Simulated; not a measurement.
## Zn_i (6-fold void) in ZnO (P6_3mc), charge +2

One charge state (+2) of a self-interstitial in ZnO (P6_3mc), run in a cell of 72 host atoms with 1 Zn put in.

Calculated with an electronic-structure code; plane-wave PAW DFT, r2SCAN and PBEsol; relaxation and single points of a defect supercell at fixed charge in a uniform background.

Report form: the programs' logs are mostly left out.

## (1) Starting point

The cell holds 73 atoms: 37 Zn and 36 O. Cell: a = 9.705 Å, b = 9.705 Å, c = 10.424 Å, α = 90.0°, β = 90.0°, γ = 120.0°. It derives from ZnO (space group P6_3mc). Nearest the centre at fractional (0.667, 0.667, 0.095): Zn73 at 0.00 Å, O68 at 2.11 Å, O60 at 2.11 Å, Zn66 at 2.11 Å, O36 at 2.11 Å, Zn58 at 2.11 Å, Zn34 at 2.11 Å, Zn65 at 2.47 Å. The cell carries charge +2.

Screening for the image-charge correction: ε∞ = (5.30, 5.30, 5.34), ε0 = (10.07, 10.07, 10.93), from a response run on this crystal (DFPT, PBEsol) at that run's own cell.

The cell's shortest repeat is 9.7 Å.

## (2) Relaxing the atoms, r2SCAN

Random displacements of about 0.05 Å break the site symmetry at the start, so that the relaxation can reach a distorted minimum if there is one. Forces are taken at one point at (¼, ¼, ¼). The cell holds 2 electrons fewer than the neutral one, with a uniform background that keeps it neutral on the whole.

qp2.relax/input.yaml

```yaml
crystal:
  lattice:
    - [9.70468648, 0.0, 0.0]
    - [-4.85234324, 8.40450503, 0.0]
    - [0.0, 0.0, 10.424417]
  atoms:
    - { symbol: Zn, position: [0.22222222, 0.11111111, 0.25020876] }
    - { symbol: Zn, position: [0.11111111, 0.22222222, 0.00020876] }
    - { symbol: O, position: [0.22222222, 0.11111111, 0.43994624] }
    - { symbol: O, position: [0.11111111, 0.22222222, 0.18994624] }
    - { symbol: Zn, position: [0.22222222, 0.11111111, 0.75020876] }
    - { symbol: Zn, position: [0.11111111, 0.22222222, 0.50020876] }
    - { symbol: O, position: [0.22222222, 0.11111111, 0.93994624] }
    - { symbol: O, position: [0.11111111, 0.22222222, 0.68994624] }
    - { symbol: Zn, position: [0.22222222, 0.44444444, 0.25020876] }
    - { symbol: Zn, position: [0.11111111, 0.55555556, 0.00020876] }
    - { symbol: O, position: [0.22222222, 0.44444444, 0.43994624] }
    - { symbol: O, position: [0.11111111, 0.55555556, 0.18994624] }
    - { symbol: Zn, position: [0.22222222, 0.44444444, 0.75020876] }
    - { symbol: Zn, position: [0.11111111, 0.55555556, 0.50020876] }
    - { symbol: O, position: [0.22222222, 0.44444444, 0.93994624] }
    - { symbol: O, position: [0.11111111, 0.55555556, 0.68994624] }
    - { symbol: Zn, position: [0.22222222, 0.77777778, 0.25020876] }
    - { symbol: Zn, position: [0.11111111, 0.88888889, 0.00020876] }
    - { symbol: O, position: [0.22222222, 0.77777778, 0.43994624] }
    - { symbol: O, position: [0.11111111, 0.88888889, 0.18994624] }
    - { symbol: Zn, position: [0.22222222, 0.77777778, 0.75020876] }
    - { symbol: Zn, position: [0.11111111, 0.88888889, 0.50020876] }
    - { symbol: O, position: [0.22222222, 0.77777778, 0.93994624] }
    - { symbol: O, position: [0.11111111, 0.88888889, 0.68994624] }
    - { symbol: Zn, position: [0.55555556, 0.11111111, 0.25020876] }
    - { symbol: Zn, position: [0.44444444, 0.22222222, 0.00020876] }
    - { symbol: O, position: [0.55555556, 0.11111111, 0.43994624] }
    - { symbol: O, position: [0.44444444, 0.22222222, 0.18994624] }
    - { symbol: Zn, position: [0.55555556, 0.11111111, 0.75020876] }
    - { symbol: Zn, position: [0.44444444, 0.22222222, 0.50020876] }
    - { symbol: O, position: [0.55555556, 0.11111111, 0.93994624] }
    - { symbol: O, position: [0.44444444, 0.22222222, 0.68994624] }
    - { symbol: Zn, position: [0.55555556, 0.44444444, 0.25020876] }
    - { symbol: Zn, position: [0.44444444, 0.55555556, 0.00020876] }
    - { symbol: O, position: [0.55555556, 0.44444444, 0.43994624] }
    - { symbol: O, position: [0.44444444, 0.55555556, 0.18994624] }
    - { symbol: Zn, position: [0.55555556, 0.44444444, 0.75020876] }
    - { symbol: Zn, position: [0.44444444, 0.55555556, 0.50020876] }
    - { symbol: O, position: [0.55555556, 0.44444444, 0.93994624] }
    - { symbol: O, position: [0.44444444, 0.55555556, 0.68994624] }
    - { symbol: Zn, position: [0.55555556, 0.77777778, 0.25020876] }
    - { symbol: Zn, position: [0.44444444, 0.88888889, 0.00020876] }
    - { symbol: O, position: [0.55555556, 0.77777778, 0.43994624] }
    - { symbol: O, position: [0.44444444, 0.88888889, 0.18994624] }
    - { symbol: Zn, position: [0.55555556, 0.77777778, 0.75020876] }
    - { symbol: Zn, position: [0.44444444, 0.88888889, 0.50020876] }
    - { symbol: O, position: [0.55555556, 0.77777778, 0.93994624] }
    - { symbol: O, position: [0.44444444, 0.88888889, 0.68994624] }
    - { symbol: Zn, position: [0.88888889, 0.11111111, 0.25020876] }
    - { symbol: Zn, position: [0.77777778, 0.22222222, 0.00020876] }
    - { symbol: O, position: [0.88888889, 0.11111111, 0.43994624] }
    - { symbol: O, position: [0.77777778, 0.22222222, 0.18994624] }
    - { symbol: Zn, position: [0.88888889, 0.11111111, 0.75020876] }
    - { symbol: Zn, position: [0.77777778, 0.22222222, 0.50020876] }
    - { symbol: O, position: [0.88888889, 0.11111111, 0.93994624] }
    - { symbol: O, position: [0.77777778, 0.22222222, 0.68994624] }
    - { symbol: Zn, position: [0.88888889, 0.44444444, 0.25020876] }
    - { symbol: Zn, position: [0.77777778, 0.55555556, 0.00020876] }
    - { symbol: O, position: [0.88888889, 0.44444444, 0.43994624] }
    - { symbol: O, position: [0.77777778, 0.55555556, 0.18994624] }
    - { symbol: Zn, position: [0.88888889, 0.44444444, 0.75020876] }
    - { symbol: Zn, position: [0.77777778, 0.55555556, 0.50020876] }
    - { symbol: O, position: [0.88888889, 0.44444444, 0.93994624] }
    - { symbol: O, position: [0.77777778, 0.55555556, 0.68994624] }
    - { symbol: Zn, position: [0.88888889, 0.77777778, 0.25020876] }
    - { symbol: Zn, position: [0.77777778, 0.88888889, 0.00020876] }
    - { symbol: O, position: [0.88888889, 0.77777778, 0.43994624] }
    - { symbol: O, position: [0.77777778, 0.88888889, 0.18994624] }
    - { symbol: Zn, position: [0.88888889, 0.77777778, 0.75020876] }
    - { symbol: Zn, position: [0.77777778, 0.88888889, 0.50020876] }
    - { symbol: O, position: [0.88888889, 0.77777778, 0.93994624] }
    - { symbol: O, position: [0.77777778, 0.88888889, 0.68994624] }
    - { symbol: Zn, position: [0.666667, 0.666667, 0.095078] }
  host:
    repeats: [3, 3, 2]
    atoms:
      - { symbol: Zn, position: [0.66666667, 0.33333333, 0.50041752] }
      - { symbol: Zn, position: [0.33333333, 0.66666667, 0.00041752] }
      - { symbol: O, position: [0.66666667, 0.33333333, 0.87989248] }
      - { symbol: O, position: [0.33333333, 0.66666667, 0.37989248] }
total_charge: 2
basis:
  ecutwfc: 500
  xc_grid: 2
hamiltonian:
  xc: r2scan
  pseudopotentials: { kind: paw, paw: { folder: soft_1 } }
kpoints:
  mp_grid: { grid: [1, 1, 1], shift: [0.25, 0.25, 0.25] }
scf:
  occupations: { method: fixed }
  max_iter: 60
output:
  forces: true
  charged_corrections:
    epsilon: [5.3, 5.3, 5.34]
    static_epsilon: [10.07, 10.07, 10.93]
    defect_position: [0.666667, 0.666667, 0.095078]
relax:
  f_tol: 0.02
  max_steps: 80
  random_displacement: { amplitude: 0.05, seed: 2138 }
checkpoint:
  write: "../qp2.relax.run"
  compress: false
  write_wavefunctions: true
  write_every: 100000
```

Started as:

```bash
$ dft run input.yaml --threads 4 --pin off --max-ram 15073MiB --backend cpu --events-out ev --progress --plain --runs-dir out
```

Wall time 3.2 min (4 threads of Arm Neoverse V2, shared host); peak memory 2.8 GiB.

Relaxation path:

```
step  energy less that of the first step (eV)  largest force component (eV/Å)
   1                                   0.0000                          4.3165
   2                                  -2.5551                          2.2670
   3                                  -4.0539                          0.3750
   4                                  -4.1064                          0.3155
   5                                  -4.1194                          0.0102
   6                                  -4.1194                          0.0102
```

The atoms that moved most (Å, from the sites as typed, ahead of the random displacement, the mean shift of all atoms taken out):

```
atom      dx      dy      dz  length
Zn58   0.183  -0.107  -0.216   0.303
Zn66  -0.011   0.209  -0.207   0.294
Zn34  -0.186  -0.095  -0.206   0.293
Zn65   0.126   0.064   0.156   0.211
Zn33   0.007  -0.142   0.156   0.211
Zn41  -0.117   0.068   0.152   0.203
 O63   0.108  -0.062  -0.079   0.148
 O55   0.000   0.123  -0.077   0.145
```

The largest force component ends at 0.0102 eV/Å, within the tolerance of 0.02 eV/Å. The energy fell by 4.12 eV, counted from the randomly displaced start.

Neighbours of Zn73 at the end:

```
atom  distance (Å)
 O60         2.000
 O68         2.003
 O36         2.003
 O71         2.394
 O39         2.397
Zn58         2.419
Zn66         2.426
Zn34         2.427
 O47         2.429
```

## (3) Single point on the relaxed structure

Defect states can disperse in a cell of this size, so the energy is taken again at a 2×2×2 shifted mesh, on the relaxed structure. This run also reports how far each state near the gap is spread.

The sampling is now a 2×2×2 shifted mesh.

qp2.point/input.yaml

```yaml
crystal:
  checkpoint: "../qp2.relax.run"
  host: checkpoint
total_charge: 2
basis:
  ecutwfc: 500
  xc_grid: 2
hamiltonian:
  xc: r2scan
  pseudopotentials: { kind: paw, paw: { folder: soft_1 } }
kpoints:
  mp_grid: { grid: [2, 2, 2], shift: [0.5, 0.5, 0.5] }
scf:
  occupations: { method: fermi_dirac, width: 0.01 }
  max_iter: 60
output:
  forces: true
  eigenvalues: true
  charged_corrections:
    epsilon: [5.3, 5.3, 5.34]
    static_epsilon: [10.07, 10.07, 10.93]
    defect_position: [0.666667, 0.666667, 0.095078]
  eigenstates: { localisation: true }
  populations: true
  band_densities: [{ bands: [v1, v1] }, { bands: [c1, c1] }]
  write_density: true
  write_potential: true
  volumetric_format: npy
checkpoint:
  read: "../qp2.relax.run"
  write: "../qp2.point.run"
  compress: false
  write_wavefunctions: false
  write_every: 100000
```

The job ended after 2.9 min (4 threads; peak memory 7.5 GiB).

Under r2SCAN at a 2×2×2 shifted mesh the largest force component on this structure is 0.02 eV/Å.

States next to the filling edge at the first k-point, on the run's own zero (eigenstates.tsv). The participation number counts the atoms that a state is spread over, of 73; bands count from 0.

```
spin  band  energy (eV)  occupation  participation  largest share on  share
both   323        6.687        2.00           51.6               O19   0.04
both   324        6.755        2.00           50.6               O16   0.05
both   325        6.768        2.00           52.4               O27   0.05
both   326        6.781        2.00           48.2               O48   0.05
both   327        6.905        2.00           51.2                O3   0.04
both   328        7.000        2.00           45.9                O8   0.05
both   329        9.623        0.00           66.0              Zn73   0.03
both   330       10.418        0.00           53.7              Zn73   0.05
both   331       10.612        0.00           60.2              Zn57   0.03
both   332       10.826        0.00           66.3              Zn69   0.02
both   333       11.410        0.00           57.1                O8   0.03
```

Under r2SCAN at the first k-point of a 2×2×2 shifted mesh, the highest filled state is spread over 46 of 73 atoms, and the lowest empty one, 2.62 eV above it, is spread over 66 of 73 atoms.

Löwdin populations of the atoms near the centre, and their excess over far atoms of the same element, which can also hold differences between inequivalent host sites (the log counts sites from 0):

```
atom  distance from the centre (Å)  electrons  excess
Zn73                          0.06     10.575   0.065
 O68                          2.02      7.297  -0.007
 O36                          2.03      7.297  -0.007
 O60                          2.03      7.298  -0.007
 O71                          2.36      7.293  -0.012
 O39                          2.37      7.293  -0.012
 O47                          2.38      7.293  -0.011
Zn66                          2.39     10.539   0.029
```

Smooth density of the highest filled band in the ac plane at fractional y = 0.667, through the centre, with atoms of Zn within 0.45 Å of it.

Ten steps, logarithmic in the rise over the least value, from '_' (0.00 × 1e-3 Å⁻³) to '@' (7.29 × 1e-3 Å⁻³), each cell a mean:
```
__::==++****++--..____::--======::..__..--======::..__
__..==**####++--..____..--==++==::..__..--==++==::..__
____::==++==--..________..::::::..______..::::::..____
______........________________________________________
__..--==------::______::--::::::..______::--::::::..__
__::==++++++++--..__..==++++++==--..__::==++++++==--__
..--**##%%%%##==....::++######**==....--++######**==__
..==**@@@@@@##++..__::++##%%%%**==....--++##%%%%**==__
..--++##%%%%**==..__..--++****++::____::==++****==::__
__..::--====--..________..::::..________....::::..____
____..::::::::..______......::..________......::::____
__::==++++++++--..__..--========::..__..--======--::__
__--++######**==::__..==**##****==::__::==**##**++--..
__--**%%%%%%##++::__..==**####**==::__::++######**--..
__::==**####++==::____--++++++==--..__..--++++++==::..
____..------::..______..::::::....______..::::::..____
______..__....________________________________________
__..::::::::::..____________..____________....________
__..--==++++==::______..::----::..______..::----..____
__::==++****==::______::--====--..____..::--====::____
__..::==++==--..______..::----....==++::..::----..____
______........__________....____..**##++..__....______
____..::::::::..________________..::--::..____________
__..--======--::..____....::::::..______::::::::..____
```
Columns run along a (9.7 Å), rows up along c (10.4 Å). Atoms in or near the plane, at fractional coordinates: Zn at (0.67, 0.10).

Smooth density of the lowest empty band in the ac plane at fractional y = 0.667, through the centre, with atoms of Zn within 0.45 Å of it.

Values in units of 1e-3 Å⁻³, 13 rows by 16 columns, each cell a mean:
```
2.5 1.2 0.6 0.7 1.7 2.8 2.5 0.9 0.8 2.1 4.5 3.7 1.1 0.7 1.5 3.0
2.3 1.4 0.9 1.0 1.7 2.5 2.6 1.9 1.3 1.6 2.2 2.0 1.3 1.3 2.3 2.8
2.5 2.1 1.5 1.7 2.2 2.6 2.8 2.4 2.1 2.5 2.7 2.7 2.4 2.1 2.6 2.8
1.6 1.1 0.6 0.7 1.3 1.6 1.5 0.8 0.6 1.2 1.7 1.7 1.0 0.6 1.0 1.6
1.3 0.9 0.6 0.6 1.0 1.3 1.3 0.9 0.7 1.1 1.5 1.5 1.0 0.8 1.0 1.3
2.0 1.6 1.2 1.3 1.8 2.0 2.1 1.9 1.9 2.2 2.3 2.3 2.1 1.9 2.1 2.2
1.7 1.2 0.7 0.9 1.5 1.8 1.6 1.0 0.9 1.5 1.9 1.7 1.1 0.8 1.3 1.8
1.4 0.9 0.5 0.6 1.1 1.4 1.2 0.6 0.6 1.0 1.5 1.3 0.7 0.5 0.8 1.4
2.5 2.0 1.4 1.6 2.2 2.6 2.8 2.4 2.4 2.8 3.1 3.1 2.7 2.3 2.5 2.8
3.0 2.2 1.2 1.4 2.4 3.2 3.2 2.0 1.7 2.9 4.3 4.1 2.7 1.7 2.4 3.3
2.1 1.2 0.6 0.7 1.4 2.2 1.8 0.7 0.7 2.2 4.0 3.9 1.5 0.7 0.9 2.0
2.5 1.8 1.2 1.3 2.1 2.6 2.3 1.5 2.5 6.1 9.1 6.8 5.6 1.8 1.7 2.5
3.3 2.3 1.4 1.8 2.8 3.5 3.2 2.1 3.3 8.7 9.5 9.8 6.4 2.1 2.5 3.6
```
Columns run along a (9.7 Å), rows up along c (10.4 Å). Atoms in or near the plane, at fractional coordinates: Zn at (0.67, 0.10).

Electrostatic potential energy in the ac plane at fractional y = 0.667, through the centre, with atoms of Zn within 0.45 Å of it. With pseudopotentials it is smooth inside the atoms' cores, unlike the true potential.

Ten even steps from '_' (-2 eV) to '@' (12 eV), each cell a mean:
```
@@%%##++::--##%%@@@@%%##++==**##%%########**====**##%%
@@@@@@######%%@@@@@@%%%%****##%%@@@@@@@@@@##****##%%@@
@@@@@@@@%%%%@@@@@@@@@@%%%%%%%%@@@@@@@@@@@@%%%%%%%%@@@@
@@@@@@%%%%%%%%@@@@@@@@%%%%%%%%%%@@@@@@@@@@%%%%%%%%@@@@
@@@@%%##++**##%%@@@@@@%%##++**##%%@@@@@@%%##++**##%%@@
@@%%##==__..**%%@@@@%%##++..::**%%@@@@%%##++..::**%%@@
@@@@%%**::--##%%@@@@@@%%**--==##%%@@@@@@%%**--==##%%@@
@@@@@@%%**##%%@@@@@@@@@@%%####%%@@@@@@@@@@%%####%%@@@@
@@@@@@@@%%@@@@@@@@@@@@@@@@%%%%@@@@@@@@@@@@@@%%%%@@@@@@
@@@@@@@@%%%%@@@@@@@@@@@@%%%%%%%%@@@@@@@@@@%%%%%%%%@@@@
@@@@%%##****%%%%@@@@@@%%**++**##%%@@@@@@%%**++**##%%@@
@@%%##==..--##%%@@@@%%##==..--##%%@@@@%%##==..--**%%@@
@@@@%%++::--##%%@@@@@@%%++--++##%%@@@@@@%%**==++##%%@@
@@@@@@##**##%%@@@@@@@@@@%%####%%@@@@@@@@@@%%####%%@@@@
@@@@@@@@%%%%@@@@@@@@@@@@@@%%@@@@@@@@@@@@@@@@%%%%@@@@@@
@@@@@@%%%%%%%%@@@@@@@@%%%%##%%%%@@@@@@@@@@%%%%##%%%%@@
@@%%%%##++**##%%@@@@%%##**++**##%%@@@@@@%%##++++**##%%
@@%%##++..::**%%%%%%%%##++--++##%%%%%%%%##**==--**##%%
@@@@%%**--==##%%@@@@%%%%**++**####****####**++**##%%@@
@@@@@@%%####%%@@@@@@@@@@%%##****--____..++****##%%@@@@
@@@@@@@@%%@@@@@@@@@@@@@@@@%%##==__________**%%@@@@@@@@
@@@@@@%%%%%%%%@@@@@@@@@@@@%%##::__________++%%@@@@@@@@
@@%%%%**++**##%%@@@@%%%%####**==________..**####%%%%@@
%%%%##--__::**%%%%%%%%##++++****==::::--++**++++##%%%%
```
Columns run along a (9.7 Å; values clipped at the 3rd and 97th percentile), rows up along c (10.4 Å). Atoms in or near the plane, at fractional coordinates: Zn at (0.67, 0.10).

## (4) Single point, PBEsol

PBEsol on the same structure is run to see how far the result rests on the functional, though not on the errors that semilocal functionals share; the sampling changes too, to one point at (¼, ¼, ¼), so differences hold both changes.

The sampling is now one point at (¼, ¼, ¼).

qp2.pbesol/input.yaml

```yaml
crystal:
  checkpoint: "../qp2.relax.run"
  host: checkpoint
total_charge: 2
basis:
  ecutwfc: 420
  xc_grid: 2
hamiltonian:
  xc: pbesol
  pseudopotentials: { kind: paw, paw: { folder: soft_1 }, xc_functional: pbe }
kpoints:
  mp_grid: { grid: [1, 1, 1], shift: [0.25, 0.25, 0.25] }
scf:
  occupations: { method: fermi_dirac, width: 0.01 }
  max_iter: 60
output:
  forces: true
  eigenvalues: true
  charged_corrections:
    epsilon: [5.3, 5.3, 5.34]
    static_epsilon: [10.07, 10.07, 10.93]
    defect_position: [0.666667, 0.666667, 0.095078]
checkpoint:
  write: "../qp2.pbesol.run"
  compress: false
  write_wavefunctions: false
  write_every: 100000
```

Wall time 33 s (4 threads); peak memory 2 GiB.

Under PBEsol at one point at (¼, ¼, ¼) the largest force component on this structure is 0.09 eV/Å. Filled and empty levels lie 2.17 eV apart, against 2.62 eV under r2SCAN at the same k-points.

From the caveats of place-levels on the r2SCAN run of this state at a 2×2×2 shifted mesh, each cut to its opening words:

- charge +2: it parts from the run at its places by a charge that spreads by about 2.9 Å along one vector (1.5 Å or more is wide), by its potential at epsilon [5.3, 5.3, [...]
- charge +2: its displacements don't fall off away from the defect: farther atoms stand 0.046 Å off the host's places

## (5) Results

| Quantity | Value |
| --- | --- |
| charge | +2 |
| total moment | none, the run has no spin polarisation |
| energy gained in the first finished relaxation of this state as set up | 4.12 eV, from the start as set up |
| largest displacement from the places given at the start (r2SCAN) | 0.30 Å |
| neighbours of Zn73 (r2SCAN) | O 2.00, O 2.00, O 2.00, O 2.39, O 2.40, Zn 2.42, Zn 2.43, Zn 2.43, O 2.43 Å |
| highest filled state at the first k-point | spread over 46 of 73 atoms |
| lowest empty state at the first k-point | 2.62 eV above it, spread over 66 of 73 atoms |

**Reading.** At charge +2 the cell relaxes by 4.12 eV from its start (a figure that depends in part on that start) in its first finished relaxation; after the last one (r2SCAN) atoms stand up to 0.30 Å from the places given at the start; at the first k-point the highest filled state is spread over 46 of 73 atoms and the lowest empty one lies 2.62 eV above it. place-levels (r2SCAN) holds charge +2 at 0 μB, and puts (+2/+1) at 1.28 eV (with band filling) above the valence top, with a gap of 1.23 eV. The energy fell by 4.119 eV from the randomly displaced start; against the sites as typed, Zn58 ends farthest off, by 0.30 Å, once the mean shift is taken out. Against a neutral run at the same places, place-levels reads the difference in charge as wide (2.94 Å where it is widest against the cell, wide from 1.46 Å); the carrier so read can be that of either run. Keep in mind: r2SCAN makes the gap too small and tends to spread out bound carriers.

[Logs are printed without paths, hosts, clocks, repeated set-up lines and the standing remarks that a program may print on its own settings, such as how far it seeks lower states.]

[Hosts, paths, dates, database ids (printed as entryN), source tags and the programs' standing remarks are cut or masked in the printed files.]

[A defect's name tells the site on which it was built; relaxed atoms can leave that site.]

[For some hosts the program warned that the k-mesh of the response run may be too coarse for force constants and the static dielectric constant; such warnings are not shown here.]
